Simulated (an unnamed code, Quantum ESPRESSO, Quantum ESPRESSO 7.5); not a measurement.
# Ir(111), 5 layers: vacuum level and surface dipole

Wanted: work functions and the surface dipole of Ir(111), 5 layers at several levels, with their cost.

Main program and level: Quantum ESPRESSO 7.5; plane-wave DFT, PBE, GBRV ultrasoft pseudopotentials (cross-check by the unnamed code with PAW datasets).

**Measured values to reproduce.**

“Anisotropic work function of elemental crystals” (2019, arxiv:1902.07811) quotes from earlier work for Ir (clean (111) face): work function (clean (111) face) 5.78 eV.

### Step 1. The structure

The cell holds 5 atoms: 5 Ir. Its edges and angles: a = 2.715 Å, b = 2.715 Å, c = 24.868 Å, α = 90.0°, β = 90.0°, γ = 60.0°. It derives from Ir. Vacuum lies along c.

### Step 2. Relaxation with pw.x

BFGS moves the free atoms until their forces fall under forc_conv_thr; those flagged 0 0 0 are held.

Contents of relax.in:

```
&control
  prefix = 'relax'
  outdir = './out'
  pseudo_dir = './pseudo'
  nstep = 40
  forc_conv_thr = 0.001
  calculation = 'relax'
/
&system
  ibrav = 0
  nat = 5
  ntyp = 1
  ecutwfc = 40
  ecutrho = 200
  occupations = 'smearing'
  smearing = 'mv'
  degauss = 0.02
/
&electrons
  conv_thr = 1e-07
  mixing_beta = 0.4
  electron_maxstep = 120
  mixing_mode = 'local-TF'
/
&ions
/
ATOMIC_SPECIES
  Ir  192.2170  ir_pbe_v1.2.uspp.F.UPF
CELL_PARAMETERS angstrom
  2.71529003975634 0.00000000000000 0.00000000000000
  1.35764501987817 2.35151015307185 0.00000000000000
  0.00000000000000 0.00000000000000 24.86810013475265
ATOMIC_POSITIONS crystal
  Ir  0.666666666700 0.666666666700 0.321697273079
  Ir  0.000000000000 0.000000000000 0.410848636539
  Ir  0.333333333300 0.333333333300 0.500000000000 0 0 0
  Ir  0.666666666700 0.666666666700 0.589151363461
  Ir  0.000000000000 0.000000000000 0.678302726921
K_POINTS automatic
  12 12 1 0 0 0
```

On the command line:

```sh
OMP_NUM_THREADS=1 mpirun -n 4 pw.x -nk 4 -in relax.in > relax.out
```

Log:

```text
Program PWSCF v.7.5 starts
[citation notice left out]

     Parallel version (MPI & OpenMP), running on       4 processor cores
     Number of MPI processes:                 4
     Threads/MPI process:                     1

     MPI processes distributed on     1 nodes
[...]
Current dimensions of program PWSCF are:
     Max number of different atomic species (ntypx) = 10
     Max number of k-points (npk) =  40000
     Max angular momentum in pseudopotentials (lmaxx) =  4
     Message from routine setup:
     using ibrav=0 with symmetry is DISCOURAGED, use correct ibrav instead

     K-points division:     npool     =       4
     Subspace diagonalization in iterative solution of the eigenvalue problem:
     a serial algorithm will be used

     G-vector sticks info
     --------------------
     sticks:   dense  smooth     PW     G-vecs:    dense   smooth      PW
     Sum         367     295     91                51265    36735    6871

     Using Slab Decomposition

     bravais-lattice index     =            0
     lattice parameter (alat)  =       5.1312  a.u.
     unit-cell volume          =    1071.5250 (a.u.)^3
     number of atoms/cell      =            5
     number of atomic types    =            1
     number of electrons       =        75.00
     number of Kohn-Sham states=           46
     kinetic-energy cutoff     =      40.0000  Ry
     charge density cutoff     =     200.0000  Ry
     scf convergence threshold =      1.0E-07
     mixing beta               =       0.4000
     number of iterations used =            8  local-TF  mixing
     energy convergence thresh.=      1.0E-04
     force convergence thresh. =      1.0E-03
     Exchange-correlation= SLA  PW   PBE  PBE
                           (   1   4   3   4   0   0   0)
     nstep                     =           40

     celldm(1)=   5.131155  celldm(2)=   0.000000  celldm(3)=   0.000000
     celldm(4)=   0.000000  celldm(5)=   0.000000  celldm(6)=   0.000000

     crystal axes: (cart. coord. in units of alat)
               a(1) = (   1.000000   0.000000   0.000000 )
               a(2) = (   0.500000   0.866025   0.000000 )
               a(3) = (   0.000000   0.000000   9.158543 )

     reciprocal axes: (cart. coord. in units 2 pi/alat)
               b(1) = (  1.000000 -0.577350  0.000000 )
               b(2) = (  0.000000  1.154701  0.000000 )
               b(3) = (  0.000000  0.000000  0.109188 )

     PseudoPot. # 1 for Ir read from file:
     ./pseudo/ir_pbe_v1.2.uspp.F.UPF
     Pseudo is Ultrasoft + core correction, Zval = 15.0
     Generated by new atomic code, or converted to UPF format
     Using radial grid of  983 points,  7 beta functions with:
                l(1) =   0
                l(2) =   0
                l(3) =   1
                l(4) =   1
                l(5) =   1
                l(6) =   2
                l(7) =   2
     Q(r) pseudized with  8 coefficients,  rinner =    1.400   1.400   1.400
                                                       1.400   1.400

     atomic species   valence    mass     pseudopotential
     Ir               15.00   192.21700     Ir( 1.00)

     12 Sym. Ops., with inversion, found ( 6 have fractional translation)

   Cartesian axes

     site n.     atom                  positions (alat units)
         1        Ir     tau(   1) = (   1.0000000   0.5773503   2.9462783  )
         2        Ir     tau(   2) = (   0.0000000   0.0000000   3.7627748  )
         3        Ir     tau(   3) = (   0.5000000   0.2886751   4.5792714  )
         4        Ir     tau(   4) = (   1.0000000   0.5773503   5.3957680  )
         5        Ir     tau(   5) = (   0.0000000   0.0000000   6.2122646  )

     number of k points=    19  Marzari-Vanderbilt smearing, width (Ry)=  0.0200
                       cart. coord. in units 2pi/alat
        k(    1) = (   0.0000000   0.0000000   0.0000000), wk =   0.0138889
        k(    2) = (   0.0000000   0.0962250   0.0000000), wk =   0.0833333
        k(    3) = (   0.0000000   0.1924501   0.0000000), wk =   0.0833333
        k(    4) = (   0.0000000   0.2886751   0.0000000), wk =   0.0833333
        k(    5) = (   0.0000000   0.3849002   0.0000000), wk =   0.0833333
        k(    6) = (   0.0000000   0.4811252   0.0000000), wk =   0.0833333
        k(    7) = (   0.0000000  -0.5773503   0.0000000), wk =   0.0416667
        k(    8) = (   0.0833333   0.1443376   0.0000000), wk =   0.0833333
        k(    9) = (   0.0833333   0.2405626   0.0000000), wk =   0.1666667
        k(   10) = (   0.0833333   0.3367877   0.0000000), wk =   0.1666667
[...]
k(   19) = (   0.3333333  -0.5773503   0.0000000), wk =   0.0277778

     Dense  grid:    51265 G-vectors     FFT dimensions: (  24,  24, 216)

     Smooth grid:    36735 G-vectors     FFT dimensions: (  24,  24, 192)

     Estimated max dynamical RAM per process >     108.94 MB

     Estimated total dynamical RAM >     398.23 MB

     Initial potential from superposition of free atoms

     starting charge      72.4998, renormalised to      75.0000

     negative rho (up, down):  1.900E+00 0.000E+00
     Starting wfcs are   60 randomized atomic wfcs

     total cpu time spent up to now is        1.2 secs

     per-process dynamical memory:    53.7 Mb

     Self-consistent Calculation

     iteration #  1     ecut=    40.00 Ry     beta= 0.40
     Davidson diagonalization with overlap
     ethr =  1.00E-02,  avg # of iterations =  6.4

     negative rho (up, down):  1.703E+00 0.000E+00

     total cpu time spent up to now is        3.8 secs

     total energy              =    -909.02387090 Ry
     estimated scf accuracy    <      10.44486957 Ry

     iteration #  2     ecut=    40.00 Ry     beta= 0.40
[...]
negative rho (up, down):  1.572E+00 0.000E+00

[...]
total energy              =    -908.69618961 Ry
     estimated scf accuracy    <       1.86151191 Ry

     iteration #  3     ecut=    40.00 Ry     beta= 0.40
[...]
negative rho (up, down):  1.534E+00 0.000E+00

[...]
total energy              =    -908.71666169 Ry
     estimated scf accuracy    <       0.24600088 Ry

     iteration #  4     ecut=    40.00 Ry     beta= 0.40
[...]
negative rho (up, down):  1.561E+00 0.000E+00

[...]
total energy              =    -908.76354190 Ry
     estimated scf accuracy    <       0.00649293 Ry

     iteration #  5     ecut=    40.00 Ry     beta= 0.40
[...]
atom    5 type  1   force =     0.00000000    0.00000000    0.00139441

     Total force =     0.002298     Total SCF correction =     0.000134
     Energy error            =      1.2E-04 Ry
     Gradient error          =      1.4E-03 Ry/Bohr

     number of scf cycles    =   3
     number of bfgs steps    =   2

     energy             old  =    -908.7637148282 Ry
     energy             new  =    -908.7638311211 Ry

     CASE: energy            _new < energy            _old

     new trust radius        =       0.0016997815 bohr
     new conv_thr            =       0.0000000012 Ry

ATOMIC_POSITIONS (crystal)
Ir               0.6666666667        0.6666666667        0.3218707938
Ir              -0.0000000000        0.0000000000        0.4102321305
Ir               0.3333333333        0.3333333333        0.5000000000    0   0   0
Ir               0.6666666667        0.6666666667        0.5897678695
Ir               0.0000000000       -0.0000000000        0.6781292062

[...]
NEW-OLD atomic charge density approx. for the potential

     negative rho (up, down):  1.611E+00 0.000E+00

     total cpu time spent up to now is       68.7 secs

     per-process dynamical memory:    59.9 Mb

[...]
!    total energy              =    -908.76383673 Ry
[...]
Total force =     0.002093     Total SCF correction =     0.000063
[...]
number of bfgs steps    =   3
[...]
energy             new  =    -908.7638367271 Ry
[...]
new trust radius        =       0.0018697596 bohr
[...]
!    total energy              =    -908.76384273 Ry
[...]
Total force =     0.001833     Total SCF correction =     0.000071
[...]
number of bfgs steps    =   4
[...]
energy             new  =    -908.7638427324 Ry
[...]
new trust radius        =       0.0028046394 bohr
[...]
Self-consistent Calculation

     iteration #  1     ecut=    40.00 Ry     beta= 0.40
     Davidson diagonalization with overlap
     ethr =  1.00E-06,  avg # of iterations =  3.7

     negative rho (up, down):  1.612E+00 0.000E+00

     total cpu time spent up to now is      112.6 secs

     total energy              =    -908.76382587 Ry
     estimated scf accuracy    <       0.00102759 Ry

[...]
iteration # 10     ecut=    40.00 Ry     beta= 0.40
[...]
negative rho (up, down):  1.612E+00 0.000E+00

[...]
End of self-consistent calculation

          k = 0.0000 0.0000 0.0000 (  4559 PWs)   bands (ev):

   -41.9736 -41.7645 -41.4656 -41.3851 -41.3851 -41.3727 -41.3727 -41.2652
   -41.2652 -41.0219 -41.0101 -40.8898 -40.8898 -40.8898 -40.8898  -2.5247
    -1.5206  -0.3037   0.2576   0.3232   3.9060   4.0325   4.2193   4.2193
     4.4228   4.4228   4.4604   4.4604   4.4680   4.9978   4.9978   5.0621
     5.0621   5.4004   6.8543   6.8543   6.9616   6.9616   7.5233   7.5233
     7.5649   8.1676   8.3477   8.3477   8.8261   8.8261

          k = 0.0000 0.0962 0.0000 (  4543 PWs)   bands (ev):

   -41.9603 -41.7599 -41.4858 -41.4259 -41.3964 -41.3952 -41.3828 -41.3056
   -41.2738 -41.0175 -41.0086 -40.9293 -40.9288 -40.8994 -40.8994  -2.2550
    -1.2585  -0.0380   0.5176   0.5933   3.6554   3.7930   4.0300   4.3209
     4.3322   4.4265   4.5010   4.5751   4.6801   4.8869   4.9813   5.1697
     5.1749   5.2737   6.5130   6.5940   6.8803   6.9475   7.0372   7.2751
     7.5440   8.0353   8.3597   8.8477   9.2546  10.0872

          k = 0.0000 0.1925 0.0000 (  4531 PWs)   bands (ev):

   -41.9239 -41.7520 -41.5757 -41.5350 -41.4271 -41.4239 -41.4103 -41.4071
   -41.2975 -41.0400 -41.0399 -41.0045 -40.9990 -40.9255 -40.9255  -1.5082
    -0.5592   0.6344   1.1729   1.2941   3.0275   3.4226   3.5563   3.7150
     4.1300   4.4510   4.7135   4.7331   4.8547   5.0705   5.1199   5.2998
     5.5245   5.8099   5.8791   6.1948   6.4557   6.5908   7.0276   7.4462
     7.5747   8.3781   8.8260   8.8993  10.4652  11.7051

          k = 0.0000 0.2887 0.0000 (  4575 PWs)   bands (ev):

   -41.8806 -41.7672 -41.7071 -41.6817 -41.5242 -41.4686 -41.4478 -41.4422
   -41.3300 -41.1786 -41.1763 -40.9979 -40.9953 -40.9612 -40.9611  -0.5138
     0.2517   1.1429   1.6459   1.9608   2.3561   2.9051   3.3073   3.4704
     4.0446   4.4601   4.5499   4.8323   4.9372   5.2175   5.2656   5.5692
     5.9158   6.2226   6.2535   6.7620   6.7695   7.0286   7.3410   7.6912
     7.8943   8.3881   8.9557   9.6453  11.5493  13.1880

          k = 0.0000 0.3849 0.0000 (  4595 PWs)   bands (ev):

   -41.9070 -41.8574 -41.8231 -41.7431 -41.5951 -41.5095 -41.4850 -41.4719
   -41.3627 -41.3078 -41.3021 -40.9966 -40.9965 -40.9914 -40.9895   0.2221
     0.6972   1.0358   1.4791   1.7388   1.9618   2.3939   3.2954   3.8560
     4.3126   4.3959   4.6353   4.7194   5.4408   5.4599   5.9446   6.0934
     6.5052   7.2701   7.3383   7.4400   7.6744   7.9664   8.1810   8.2457
     8.4294   8.5215   9.0257  10.4074  12.4446  14.4300

          k = 0.0000 0.4811 0.0000 (  4597 PWs)   bands (ev):

   -41.9995 -41.9474 -41.9115 -41.7090 -41.6337 -41.5391 -41.5121 -41.5059
   -41.3907 -41.3867 -41.3770 -41.0224 -41.0223 -40.9870 -40.9856   0.3807
     0.6053   0.9473   1.1671   1.4648   1.7463   2.0292   3.1422   3.8370
     4.1106   4.5169   4.7979   5.2171   5.3277   6.2921   6.5994   7.1070
     7.7066   7.8566   8.5084   8.5439   8.6403   8.7808   9.0356   9.2149
     9.2266   9.2964   9.3220  11.1216  13.2088  15.0174

[...]
the Fermi energy is     7.9880 ev

!    total energy              =    -908.76384958 Ry
     estimated scf accuracy    <          1.8E-10 Ry
     smearing contrib. (-TS)   =       0.00177113 Ry
     internal energy E=F+TS    =    -908.76562071 Ry

     The total energy is F=E-TS. E is the sum of the following terms:
     one-electron contribution =   -7628.73298169 Ry
     hartree contribution      =    3839.50473205 Ry
     xc contribution           =    -251.85411329 Ry
     ewald contribution        =    3132.31674222 Ry

     convergence has been achieved in  10 iterations

     negative rho (up, down):  1.612E+00 0.000E+00

     Forces acting on atoms (cartesian axes, Ry/au):

     atom    1 type  1   force =     0.00000000    0.00000000   -0.00098544
     atom    2 type  1   force =    -0.00000000   -0.00000000   -0.00005175
     atom    3 type  1   force =     0.00000000   -0.00000000    0.00000000
     atom    4 type  1   force =     0.00000000    0.00000000    0.00005175
     atom    5 type  1   force =     0.00000000    0.00000000    0.00098544

     Total force =     0.001396     Total SCF correction =     0.000044
     Energy error            =      6.9E-06 Ry
     Gradient error          =      9.9E-04 Ry/Bohr

     bfgs converged in   6 scf cycles and   5 bfgs steps
     (criteria: energy <  1.0E-04 Ry, force <  1.0E-03 Ry/Bohr)

     End of BFGS Geometry Optimization

     Final energy             =    -908.7638495831 Ry

     File ./out/relax.bfgs deleted, as requested
Begin final coordinates

ATOMIC_POSITIONS (crystal)
Ir               0.6666666667        0.6666666667        0.3217713256
Ir              -0.0000000000        0.0000000000        0.4101651808
Ir               0.3333333333        0.3333333333        0.5000000000    0   0   0
Ir               0.6666666667        0.6666666667        0.5898348192
Ir              -0.0000000000        0.0000000000        0.6782286744
End final coordinates

[...]
=------------------------------------------------------------------------------=
   JOB DONE.
=------------------------------------------------------------------------------=
```

The job ended after 2.2 min (4 MPI ranks of Arm Neoverse V2, shared host; peak memory 0.47 GiB).

Relaxation path:

```
step  energy less that of the first step (eV)  largest force (eV/Å)
   1                                   0.0000                0.3343
   2                                  -0.0041                0.1780
   3                                  -0.0057                0.0359
   4                                  -0.0057                0.0365
   5                                  -0.0058                0.0330
   6                                  -0.0059                0.0253
```

The atoms that moved most (Å):

```
atom     dx     dy      dz  length
 Ir4  0.000  0.000   0.017   0.017
 Ir2  0.000  0.000  -0.017   0.017
```

Final coordinates:

```cif
data_structure
_symmetry_space_group_name_H-M 'P 1'
_symmetry_Int_Tables_number 1
_cell_length_a 2.7153
_cell_length_b 2.7153
_cell_length_c 24.8681
_cell_angle_alpha 90.000
_cell_angle_beta 90.000
_cell_angle_gamma 60.000
_cell_volume 158.78
loop_
_atom_site_label
_atom_site_type_symbol
_atom_site_fract_x
_atom_site_fract_y
_atom_site_fract_z
_atom_site_occupancy
Ir1 Ir 0.66667 0.66667 0.32177 1
Ir2 Ir 0.00000 0.00000 0.41017 1
Ir3 Ir 0.33333 0.33333 0.50000 1
Ir4 Ir 0.66667 0.66667 0.58983 1
Ir5 Ir 0.00000 0.00000 0.67823 1
```

The relaxation lowers the energy by 1 meV an atom. On the free atoms the largest force ends at 0.025 eV/Å.

Numbers from this step:

| Property | Result |
| --- | --- |
| free energy | -12364.3621 eV |
| Fermi energy | 7.988 eV |

(Part 1 of 6 ends here.)

[Logs are printed without paths, hosts, clocks, repeated set-up lines and the standing remarks that a program may print on its own settings, such as how far it seeks lower states.]

[Hosts, paths, dates, database ids (printed as entryN), source tags and the programs' standing remarks are cut or masked in the printed files.]

[Maps of the electrostatic potential energy from the unnamed code leave out the sawtooth potential of an applied field or a dipole correction, so their vacuum need not be flat; planar profiles and work functions include it.]
